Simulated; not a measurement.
# Band gap of GeSb2Te4 (R3m) from density functionals to GW, part 2 of 2

Aim: the gap of GeSb2Te4 (R3m) at several levels of theory on one structure, with the time that each takes.

Density functionals, hybrids and G0W0, plane waves, PAW. Known limits of the many-body steps: finite bands, screening cutoff and k mesh; no spin-orbit coupling in G0W0; large ε∞ on the G0W0 mesh.

So far. Step 4 (HSE06 on the 4×4×4 mesh): Over mesh and listed points the gap is 0.390 eV, from k = (0.500, 0.500, 0.500) to k = (0.533, 0.467, 0.500). The least direct gap found is 0.456 eV, at k = (0.500, 0.500, 0.500). On the 4×4×4 mesh alone the same run gives 0.456 eV, so that mesh misses an edge of HSE06: 0.456 − 0.390 = +0.066 eV. HSE06 against PBE: 0.390 − 0.285 = +0.105 eV.

In doubt: masses and optical values from hybrid runs of this build are listed as unsure (step 6), which bears on the screening that GW takes from such a start.

## Step 6: G0W0@HSE06, 4×4×4 mesh, 477 empty bands, screening to 96 eV, PAW set soft_1 files

This step: G0W0 on HSE06, plane waves, PAW; PAW set soft_1.

input.yaml reads:

```yaml
crystal:
  lattice:
    - [2.1547300807, 1.2440339921, 13.8970814052]
    - [-2.1547300807, 1.2440339921, 13.8970814052]
    - [0.0, -2.4880679842, 13.8970814052]
  atoms:
    - { symbol: Ge, position: [0.570457, 0.570457, 0.570457] }
    - { symbol: Sb, position: [0.426528, 0.426528, 0.426528] }
    - { symbol: Sb, position: [0.997988, 0.997988, 0.997988] }
    - { symbol: Te, position: [0.86977, 0.86977, 0.86977] }
    - { symbol: Te, position: [0.134165, 0.134165, 0.134165] }
    - { symbol: Te, position: [0.71137, 0.71137, 0.71137] }
    - { symbol: Te, position: [0.289721, 0.289721, 0.289721] }
kpoints:
  mp_grid: { grid: [4, 4, 4] }
hamiltonian:
  xc: hse06
  pseudopotentials: { kind: paw, paw: { folder: soft_1 } }
scf:
  occupations: { method: fixed }
gw:
  n_empty_bands: 477
  ecut_chi: 96
  qp_bands: [v2, c2]
  qp_kpoints: band_edges
  screening: { model: contour_deformation }
```

Command:

```
$ dft run input.yaml --threads 2 --pin off --max-ram 73728MiB --backend cuda --events-out ev --progress --plain --runs-dir out --devices 1 --max-vram 13GiB
```

Numbers of over 12 decimals in the logs are rounded to 6 here.

Output:

```text
GPUs: using 1 of 1 available (devices: 1).
[...]
GPU FFT provider: cuFFT
GPU libraries: cuBLAS 13.8.2, cuFFT 12.4.0, cuSOLVER 12.3.4
Crystal: 7 atoms, lattice volume = 223.512 Å³
Basis set: ecut = 420 eV, 4337 PW (Γ)
Bands: 65, of which v1, the nominal top of the filled ones, is band 54 counted from 1 (53 counted from 0)
Symmetry: 6 space group operations
[...]
k-points: 13 of 64 (time reversal used)
[...]
1    55      9.8408   -10.3927    -3.0608   -13.3871  0.7346     9.7754     9.7745  root
     1    56      9.8624   -10.1706    -3.0709   -13.1787  0.7476     9.7998     9.7996  root
[...]
12    53      7.3835   -14.7319     0.4880   -14.2679  0.7419     7.4074     7.4075  root
    12    54      8.7536   -12.8785    -0.6895   -13.5302  0.7628     8.7158     8.7159  root
    12    55      9.2093    -9.7621    -2.9257   -12.6296  0.7563     9.1512     9.1511  root
    12    56      9.2093    -9.7621    -2.9257   -12.6296  0.7563     9.1512     9.1511  root
[key lines of the parts left out:]
Free energy (F): -45211.808111 eV
Fermi energy:    8.753601 eV
```

Wall time 4.2 min (1 × NVIDIA H100 80GB HBM3 (shared by 6 runs) with 2 threads of AMD EPYC 7R13 (Zen 3), shared host); peak memory 3.6 GiB.

This step gave:

```
bands summed                                    : 531
RPA ε∞ on this mesh (eigenvalues)               : 29.33, 37.73, 37.73
plane waves in the screening matrix             : 479
G0W0 gap over the corrected points              : 0.4352 eV
k of the valence top                            : -0.5, -0.5, -0.5
k of the conduction bottom                      : -0.5, -0.5, -0.5
starting gap on the mesh                        : 0.4556 eV
Z at the valence top                            : 0.7628
Z at the conduction bottom                      : 0.7563
least direct G0W0 gap over the corrected points : 0.4352 eV
```

Over 10 of 13 irreducible mesh points the G0W0 gap is 0.435 eV, direct, at k = (-0.500, -0.500, -0.500). The HSE06 gap of this run on the mesh is 0.456 eV. The two states that bound the G0W0 gap lie that far apart at the start, so the correction of the gap is 0.435 − 0.456 = −0.021 eV. G0W0@HSE06 against G0W0@PBE with 531 bands (a further run, in the table below): 0.435 − 0.431 = +0.004 eV. Mesh, set of files and cutoffs are the same, but the conduction bottom lies at another k point, so this need not be the shift of one pair of states. The program's warnings for this run: metallic iterate.

## Step 7: All levels together

Each gap is the least one over the points named; times are wall times on shared hosts, not benchmarks. A G0W0 time includes the run's own self-consistent start. Runs with listed points see these and the mesh alone, so an edge that moves elsewhere is missed. Rows marked * are further runs, not shown as steps, whose inputs differ from the G0W0 step on the same start in the columns given; solver thresholds can differ too. Symmetry makes (0.500, 0.500, 0.500) and (-0.500, -0.500, -0.500) one point.

```tsv
level	mesh	files, cutoff	bands summed, screening	points	gap (eV)	valence top	conduction bottom	least direct gap (eV)	time
PBE	6×6×6	soft_1 PAW, 420 eV	-	mesh and path	0.285	(0.100, 0.000, 0.000)	(0.533, 0.467, 0.500)	0.312	17 s
PBE+SOC	6×6×6	soft_1 PAW, 420 eV	-	mesh and listed points	0.022	(0.167, 0.167, 0.333)	(0.034, -0.034, 0.000)	0.043	19 s
HSE06	4×4×4	soft_1 PAW, 420 eV	-	mesh and listed points	0.390	(0.500, 0.500, 0.500)	(0.533, 0.467, 0.500)	0.456	88 s
G0W0@PBE*	4×4×4	soft_1 PAW, 420 eV	222, 48 eV	11 of 13 irreducible mesh points	0.395	(-0.500, -0.500, -0.500)	(0.000, -0.500, -0.500)	0.411	75 s
G0W0@PBE*	4×4×4	soft_1 PAW, 420 eV	531, 96 eV	11 of 13 irreducible mesh points	0.431	(-0.500, -0.500, -0.500)	(0.000, -0.500, -0.500)	0.442	2.2 min
G0W0@PBE	4×4×4	soft_1 PAW, 420 eV	1081, 160 eV	11 of 13 irreducible mesh points	0.449	(-0.500, -0.500, -0.500)	(0.000, -0.500, -0.500)	0.465	5.9 min
G0W0@HSE06	4×4×4	soft_1 PAW, 420 eV	531, 96 eV	10 of 13 irreducible mesh points	0.435	(-0.500, -0.500, -0.500)	(-0.500, -0.500, -0.500)	0.435	4.2 min
```

## Step 8: Outcome

| Item | Value |
| --- | --- |
| PBE, over mesh and path | 0.285 eV |
| PBE+SOC, over mesh and listed points | 0.022 eV |
| HSE06, over mesh and listed points | 0.390 eV |
| G0W0@PBE (1081 bands, 4×4×4), over 11 of 13 irreducible mesh points | 0.449 eV |
| G0W0@HSE06, over 10 of 13 irreducible mesh points | 0.435 eV |
| known limits | finite bands, screening cutoff and k mesh; no spin-orbit coupling in G0W0; large ε∞ on the G0W0 mesh |

What this shows: The rows run from 0.022 eV (PBE+SOC) to 0.449 eV (G0W0@PBE (1081 bands, 4×4×4)). They differ in mesh, bands and screening cutoff of G0W0 and the points over which the gap was sought as well as in level, so only pairs that share these are like for like. No two rows share mesh, files, cutoffs and edge points. G0W0@PBE (1081 bands, 4×4×4) moves the gap of its own start on the mesh by 0.449 − 0.383 = +0.066 eV, between the same two levels. Over mesh and path, PBE puts the valence top at k = (0.100, 0.000, 0.000) and conduction bottom at k = (0.533, 0.467, 0.500), where no G0W0 correction was computed. The G0W0 gap over the whole zone is therefore not known from this run; at its settings it can only be equal to or under the 0.449 eV found, and no correction is carried over from another point. For the start itself the gap is 0.285 eV over mesh and path and 0.383 eV on the mesh of the G0W0 run, in runs that differ in mesh (6×6×6 and 4×4×4) and occupations. G0W0@HSE06 moves the gap of its own start on the mesh by 0.435 − 0.456 = −0.021 eV, between the same two levels. Over mesh and listed points, HSE06 puts the conduction bottom at k = (0.533, 0.467, 0.500), where no G0W0 correction was computed. The G0W0 gap over the whole zone is therefore not known from this run; at its settings it can only be equal to or under the 0.435 eV found, and no correction is carried over from another point. For the start itself the gap is 0.390 eV over mesh and listed points and 0.456 eV on the mesh of the G0W0 run. What spin-orbit coupling does to the G0W0 levels was not computed, so no sum with the G0W0 gap is formed. For G0W0@PBE: from 222 bands and 48 eV to 1081 bands and 160 eV the gap moves by 0.449 − 0.395 = +0.054 eV (rung by rung 0.395, 0.431, 0.449 eV); bands and screening cutoff rise together, so their parts are not told apart. A line in one over the bands through the two highest rungs gives 0.449 + (0.449 − 0.431) × 531 / (1081 − 531) = 0.466 eV, and through the pair below 0.431 + (0.431 − 0.395) × 222 / (531 − 222) = 0.457 eV. The two agree within 0.03 eV and the same two states bound the gap in each rung, so 0.466 eV is taken as an estimate of the limit on this mesh. The other G0W0 rows are shown at one basis each (531 bands), so their distance from the limit is not known here. For G0W0@PBE (1081 bands, 4×4×4): the program marks 1 of the 44 corrected levels as in doubt (Σc rises), neither edge state among them. For G0W0@HSE06: the program's warnings for this run: metallic iterate. The G0W0 runs are scalar-relativistic. The largest eigenvalue of the RPA ε∞ is large: 42 in G0W0@PBE (4×4×4, 1081 bands), 38 in G0W0@HSE06 (4×4×4, 531 bands), 42 in G0W0@PBE (4×4×4, 222 bands) and 42 in G0W0@PBE (4×4×4, 531 bands). A coarse mesh can overstate it where a direct gap is narrow; the runs shown don't test that. No pair of G0W0 runs that differ in the mesh alone is shown (4×4×4 is a supercell whose nearest images lie 17 Å apart), so the error from the mesh is not known here. G0W0 is shown with one set of atomic data (soft_1 PAW), so the error from the files is not known here.

[Paths, hosts, dates, memory and timing lines, banners, echoed tables and standing remarks are left out of the program output.]

[Logs are printed without paths, hosts, clocks, repeated set-up lines and the standing remarks that a program may print on its own settings, such as how far it seeks lower states.]

[Runs of the session that timed out or met a known fault of the program may be left out.]

[Cells called generated may have been cut or substituted from an entry of the Crystallography Open Database or the Materials Project.]

[Hosts, paths, dates, database ids (printed as entryN), source tags and the programs' standing remarks are cut or masked in the printed files.]

[Where an RPA ε∞ is given, it is that of the G0W0 mesh and is not shown converged in it. Names of k-points follow the symmetry that the program found, which can be lower than the space group named. Band edges on a path are those of the sampled points; other points can move an edge, and change direct to indirect where valleys lie close.]

[Hybrid gaps are those of their k-mesh and are not shown converged in it.]
